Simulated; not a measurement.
**H2PdO2 (model structure): what the settings do to the optical spectrum**

Settings are changed, step by step, from a base run on H2PdO2 (model structure). The cell was made here by substitution or stacking, whether or not such a phase is known.

Method: DFT, PBE, plane-wave PAW, default files, scalar-relativistic, independent-particle optical response without local fields.

## Step 1: The starting structure

The cell holds 5 atoms: 1 Pd, 2 O and 2 H. Cell: a = 3.289 Å, b = 3.289 Å, c = 32.102 Å, α = 90.0°, β = 90.0°, γ = 60.4°. All Ni replaced by Pd in a single layer of NiH2O2. Vacuum lies along c. The height across the vacuum is the one that the program set for its solve, not the one typed.

Structure file:

```cif
data_structure
_symmetry_space_group_name_H-M 'P 1'
_symmetry_Int_Tables_number 1
_cell_length_a 3.2885
_cell_length_b 3.2885
_cell_length_c 32.1015
_cell_angle_alpha 90.000
_cell_angle_beta 90.000
_cell_angle_gamma 60.395
_cell_volume 301.84
loop_
_atom_site_label
_atom_site_type_symbol
_atom_site_fract_x
_atom_site_fract_y
_atom_site_fract_z
_atom_site_occupancy
Pd1 Pd 0.33173 0.33173 0.31123 1
O2 O 0.66345 0.66345 0.27812 1
O3 O 0.00000 0.00000 0.34433 1
H4 H 0.66349 0.66349 0.24658 1
H5 H 0.99997 0.99997 0.37588 1
```

## Step 2: Relaxation

Spectra hang on bond lengths, so the cell is first brought to its minimum.

This step: DFT, PBE, plane-wave PAW, default files, scalar-relativistic, relaxation.

Contents of input.yaml:

```yaml
crystal:
  lattice:
    - [3.28853357, 0.0, 0.0]
    - [1.62457817, 2.85923046, 0.0]
    - [0.0, 0.0, 19.98172411]
  atoms:
    - { symbol: Pd, position: [0.33172704, 0.33172704, 0.5] }
    - { symbol: O, position: [0.66345408, 0.66345408, 0.44681887] }
    - { symbol: O, position: [0.0, 0.0, 0.55318113] }
    - { symbol: H, position: [0.66348674, 0.66348674, 0.3961361] }
    - { symbol: H, position: [0.99996735, 0.99996735, 0.6038639] }
  periodic: [true, true, false]
kpoints:
  mp_grid: { grid: [9, 9, 1] }
scf:
  occupations: { method: fermi_dirac, width: 0.05 }
hamiltonian:
  xc: pbe
  pseudopotentials: { kind: paw }
output:
  forces: true
  stress: true
relax:
  f_tol: 0.02
  max_steps: 50
  cell: {}
```

Started as:

```bash
$ dft run input.yaml --threads 4 --pin off --max-ram 8192MiB --backend cpu --events-out ev --progress --plain --runs-dir out
```

Numbers of over 12 decimals in the logs are rounded to 6 here.

The program printed:

```text
[...]
cell:  # Å, volume = 353.4403 Å³
    - [3.526123, -0.058160, 0]
    - [1.691383, 3.094535, 0]
    - [0, 0, 32.101519]
  atoms:
    - { symbol: Pd, position: [0.331727, 0.331727, 0.311227] }
    - { symbol: O, position: [0.659061, 0.659061, 0.283704] }
    - { symbol: O, position: [0.00439309, 0.00439309, 0.338750] }
    - { symbol: H, position: [0.654484, 0.654484, 0.253305] }
    - { symbol: H, position: [1.008970, 1.008970, 0.369150] }
[key lines of the parts left out:]
SCF converged after 5 iterations
Free energy (F): -8136.928095 eV
Fermi energy:    -2.508606 eV
P = ½ c Tr σ = -0.0026 N/m
```

Elapsed: 12 s, on 4 threads of AMD EPYC 9B45 (Zen 5), shared host; peak memory 0.75 GiB.

With the open boundary the program solves in a cell lengthened to 32.1 Å along the normal; volumes below are of that cell.

The steps of the relaxation:

| step | energy less that of the first step (eV) | largest force component (eV/Å) | volume (Å³) |
| --- | --- | --- | --- |
| 1 | 0.0000 | 1.2978 | 301.84 |
| 2 | -0.2230 | 0.5806 | 325.88 |
| 3 | -0.2588 | 0.2265 | 350.40 |
| 4 | -0.2720 | 0.0369 | 344.49 |
| 5 | -0.2723 | 0.0051 | 344.69 |
| 6* | -0.3333 | 0.0088 | 344.69 |
| 7 | -0.3356 | 0.2069 | 351.51 |
| 8 | -0.3360 | 0.0078 | 352.96 |
| 9 | -0.3361 | 0.0043 | 353.10 |
| 10 | -0.3361 | 0.0123 | 353.27 |
| 11* | -0.3427 | 0.0116 | 353.27 |
| 12 | -0.3427 | 0.0075 | 353.44 |
| 13* | -0.3428 | 0.0074 | 353.44 |

Relaxation steps marked * repeat the geometry before them on a plane-wave basis chosen anew for their cell, so energy and pressure can jump there.

The run keeps the 4 symmetry operations that it works with, so distortions that break them were not tested.

| cell as run | before | after | change |
| --- | --- | --- | --- |
| a (Å) | 3.289 | 3.527 | +7.2 % |
| b (Å) | 3.289 | 3.527 | +7.2 % |
| γ (°) | 60.40 | 62.29 | +3.1 % |

The atoms that moved most (Å, along periodic axes as changes of fractional coordinates times the final cell, across vacuum about the mean position):

| atom | dx | dy | dz | length |
| --- | --- | --- | --- | --- |
| H5 | 0.047 | 0.027 | -0.216 | 0.223 |
| H4 | -0.047 | -0.027 | 0.216 | 0.223 |
| O3 | 0.023 | 0.013 | -0.179 | 0.181 |
| O2 | -0.023 | -0.013 | 0.179 | 0.181 |

Final coordinates:

```xyz
5
Lattice="3.5261 -0.0582 0.0000 1.6914 3.0945 0.0000 0.0000 0.0000 32.1015" Properties=species:S:1:pos:R:3
Pd    1.7308    1.0072    9.9909
O     3.4387    2.0012    9.1073
O     0.0229    0.0133   10.8744
H     3.4148    1.9873    8.1315
H     5.2643    3.0636   11.8503
```

The relaxation ends with a largest force component of 0.0074 eV/Å.

## Step 3: Spectrum

The spectrum is a sum over vertical transitions between filled and empty bands at the fixed density, so many empty bands are needed.

This step: DFT, PBE, plane-wave PAW, default files, scalar-relativistic, independent-particle optical response without local fields.

Contents of input.yaml:

```yaml
crystal:
  lattice:
    - [3.5261227239, -0.0581595272, 0.0]
    - [1.6913832236, 3.0945349869, 0.0]
    - [0.0, 0.0, 18.72]
  atoms:
    - { symbol: Pd, position: [0.331727042, 0.331727042, 0.5] }
    - { symbol: O, position: [0.659060995, 0.659060995, 0.452802436] }
    - { symbol: O, position: [0.004393089, 0.004393089, 0.547197564] }
    - { symbol: H, position: [0.6544841041, 0.6544841041, 0.4006731307] }
    - { symbol: H, position: [1.0089699799, 1.0089699799, 0.5993268693] }
kpoints:
  mp_grid: { grid: [11, 11, 1] }
scf:
  occupations: { method: fermi_dirac, width: 0.05 }
hamiltonian:
  xc: pbe
  pseudopotentials: { kind: paw }
output:
  optics:
    e_range: [0, 20]
    de: 0.05
    sigma: 0.1
    drude_damping: 0.1
    nscf_kmesh: { grid: [16, 16, 1] }
    bands: { spectra_wanted_up_to: 20 }
```

The program printed:

```text
[...]
Crystal: 5 atoms, lattice volume = 206.109 Å³
Basis set: ecut = 420 eV, 3983 PW (Γ)
Bands: 21, of which v1, the nominal top of the filled ones, is band 16 counted from 1 (15 counted from 0)
[...]
k-points: 36 of 121
[...]
SCF 1 converged in 10 iterations: F = -8136.929005 eV  dr2 = 1.49e-12
[...]
SCF converged after 10 iterations
Free energy (F): -8136.929005 eV
[...]
Fermi energy:    -0.082853 eV
[...]
(head of the table of spectra)
# intraband_term = drude
# n_periodic_directions = 2
# eps1_interband_at_0(xx yy zz xy xz yz) = 8.607910 10.818925 1.878982 -1.945675 -0.030600 -0.017808
# eps1_interband_at_0_completed(xx yy zz) = 8.640605 10.851970 1.909737
# k_sum = mesh_cells
# eps2_relative_error = 0.0059
# drude_weight_relative_error = 0.0104
# eps1_interband_at_0_relative_error = 0.0080
# f_sum_interband_n_eff(xx yy zz) = 16.248511 16.060798 17.561820
# f_sum_interband_n_eff_momentum_only(xx yy zz) = 13.229126 13.000140 14.354689
# fermi_ev = -0.083816
# fermi_mp_grid = 16 16 1
# fermi_mp_shift = 0 0 0
# occupation_method = fermi_dirac
# smearing_width_ev = 5e-2
# drude_damping_ev = 1e-1
# drude_plasma_energy_squared_ev2(xx yy zz xy xz yz) = 2.714897 3.331172 0.000000 -0.542317 0.000000 0.000000
# drude_plasma_energy_ev(xx yy zz) = 1.647694 1.825150 0.000000
# f_sum_intraband_n_eff(xx yy zz) = 0.405822 0.497942 0.000000
# f_sum_n_eff(xx yy zz) = 16.654332 16.558741 17.561820 of n_electrons = 32.000000
```

The job ended after 22 s (4 threads; peak memory 1.7 GiB; 83 s of CPU time).

Read-outs, printed or worked out from the files:

```
strongest absorbance peak                           : 4.557 eV
peak absorbance                                     : 7.599 %
bands summed                                        : 95
spectra valid up to                                 : 28.05 eV
program's estimate of the k-sum error in Im epsilon : 0.59 %
electrons in the f-sum                              : 16.65
```

The absorbance of the free sheet has structure finer than the step of the table below, so its rows give means over 0.5 eV, whole bins alone (the curve runs from 0.3 to 20 eV). Peaks (eV: height): E ∥ x 0.40: 5.47, 0.80: 5.59, 4.55: 7.60, 4.90: 7.02, 12.35: 6.29, 14.50: 5.60, 15.85: 5.80; E ∥ y 0.40: 8.30, 2.35: 3.60, 4.40: 6.69, 9.15: 3.68, 12.35: 6.27, 14.50: 5.32, 15.80: 5.43.

Absorbance of the free sheet against photon energy; means over each step:

```
photon energy (eV)  E ∥ x (%)  E ∥ y (%)
               1.0       2.84       1.47
               1.5      0.346      0.321
               2.0       2.61       2.19
               2.5       1.43       1.99
               3.0      0.378      0.379
               3.5      0.611      0.499
               4.0       3.96       3.97
               4.5       6.84       5.96
               5.0       4.74       3.73
               5.5       2.06       1.89
               6.0       1.83       1.72
               6.5       1.52       1.38
               7.0       1.18       1.13
               7.5       2.17       1.98
               8.0       2.95       2.65
               8.5       2.65       2.42
               9.0       3.22       2.98
               9.5       3.44       3.04
              10.0       2.34       2.14
              10.5       2.95       2.86
              11.0       3.90       3.91
              11.5       4.26       4.17
              12.0       5.25       5.23
              12.5       5.90       5.98
              13.0       4.21       4.39
              13.5       4.20       4.13
              14.0       3.95       4.27
              14.5       5.06       4.99
              15.0       4.54       4.60
              15.5       4.97       4.91
              16.0       5.36       5.08
              16.5       4.76       4.98
              17.0       4.43       4.76
              17.5       3.87       3.89
              18.0       4.06       3.98
              18.5       4.40       4.28
              19.0       4.45       4.58
              19.5       4.60       4.49
```

## Step 4: Open boundary along the normal

A sheet's results per area should not hang on the cell's height; this step tests that.

input.yaml, as its differences from that of step 3:

```diff
@@ -11,2 +11,3 @@
     - { symbol: H, position: [1.0089699799, 1.0089699799, 0.5993268693] }
+  periodic: [true, true, false]
 kpoints:
```

The program printed:

```text
[...]
Crystal: 5 atoms, lattice volume = 343.928 Å³
Basis set: ecut = 420 eV, 6657 PW (Γ)
Bands: 21, of which v1, the nominal top of the filled ones, is band 16 counted from 1 (15 counted from 0)
[...]
k-points: 36 of 121
[...]
SCF 1 converged in 10 iterations: F = -8136.929141 eV  dr2 = 3.41e-12
[...]
SCF converged after 10 iterations
Free energy (F): -8136.929141 eV
[...]
Fermi energy:    -2.500179 eV
[...]
(head of the table of spectra)
# intraband_term = drude
# n_periodic_directions = 2
[...]
# eps1_interband_at_0_completed(xx yy zz) = 5.577794 6.902383 1.545029
# k_sum = mesh_cells
# eps2_relative_error = 0.0063
# drude_weight_relative_error = 0.0105
# eps1_interband_at_0_relative_error = 0.0079
# f_sum_interband_n_eff(xx yy zz) = 16.242102 16.058657 17.563930
# f_sum_interband_n_eff_momentum_only(xx yy zz) = 13.226215 12.999093 14.349477
# fermi_ev = -2.501130
# fermi_mp_grid = 16 16 1
# fermi_mp_shift = 0 0 0
# occupation_method = fermi_dirac
# smearing_width_ev = 5e-2
# drude_damping_ev = 1e-1
[...]
# drude_plasma_energy_ev(xx yy zz) = 1.275600 1.412957 0.000000
# f_sum_intraband_n_eff(xx yy zz) = 0.405866 0.497980 0.000000
# f_sum_n_eff(xx yy zz) = 16.647968 16.556637 17.563930 of n_electrons = 32.000000
```

Wall time 39 s (4 threads); peak memory 2.9 GiB.

Numbers from this step:

- strongest absorbance peak: 4.556 eV
- peak absorbance: 7.602 %
- bands summed: 137
- spectra valid up to: 27.87 eV
- program's estimate of the k-sum error in Im epsilon: 0.63 %

The absorbance of the free sheet, E ∥ x has structure finer than the step of the table below, so its rows give means over 0.5 eV, whole bins alone (the curve runs from 0.3 to 20 eV). Peaks (eV: height): base run 0.40: 5.47, 0.80: 5.59, 4.55: 7.60, 4.90: 7.02, 12.35: 6.29, 14.50: 5.60, 15.85: 5.80; open boundary along the normal 0.40: 5.47, 0.80: 5.58, 4.55: 7.60, 4.90: 7.01, 9.20: 3.69, 12.65: 6.20, 15.90: 5.42.

The runs together, line E ∥ x. Table of absorbance of the free sheet, E ∥ x by photon energy; means over each step:

```csv
photon energy (eV),base run (%),open boundary along the normal (%)
1.0,2.84,2.84
1.5,0.346,0.346
2.0,2.61,2.61
2.5,1.43,1.43
3.0,0.378,0.376
3.5,0.611,0.610
4.0,3.96,3.96
4.5,6.84,6.84
5.0,4.74,4.74
5.5,2.06,2.12
6.0,1.83,1.72
6.5,1.52,1.52
7.0,1.18,1.49
7.5,2.17,1.71
8.0,2.95,3.13
8.5,2.65,2.81
9.0,3.22,3.13
9.5,3.44,3.30
10.0,2.34,2.52
10.5,2.95,2.94
11.0,3.90,3.69
11.5,4.26,4.33
12.0,5.25,5.51
12.5,5.90,5.72
13.0,4.21,4.43
13.5,4.20,4.00
14.0,3.95,4.05
14.5,5.06,4.62
15.0,4.54,4.89
15.5,4.97,5.07
16.0,5.36,5.20
16.5,4.76,4.83
17.0,4.43,4.45
17.5,3.87,3.84
18.0,4.06,4.14
18.5,4.40,4.32
19.0,4.45,4.38
19.5,4.60,4.58
```

The strongest peak stays at 4.56 eV, at 1.8 times the base run's time.

## Step 5: Results

| Item | Value |
| --- | --- |
| strongest absorbance peak | 4.56 eV |
| peak absorbance | 7.60 % |

In words: In the base run the highest peak of the absorbance, the carriers’ rise at the lowest energies apart, is 7.6 % of normally incident light, at 4.56 eV (E ∥ x, up to 20 eV). The carriers' damping of 0.1 eV is typed, not computed; it shapes the response at the lowest energies. The run has no spin polarisation; magnetic order or correlation, untested here, could change the spectrum. In the base run the cell is 18.7 Å high, and the in-plane polarisability is (ε − 1) times that height over 4π; a run in another cell uses its own height. The Fermi-Dirac width of 0.05 eV acts as an electron temperature of 580 K in the carriers' term.

[Logs are printed without paths, hosts, clocks, repeated set-up lines and the standing remarks that a program may print on its own settings, such as how far it seeks lower states.]

[Hosts, paths, dates, database ids (printed as entryN), source tags and the programs' standing remarks are cut or masked in the printed files.]
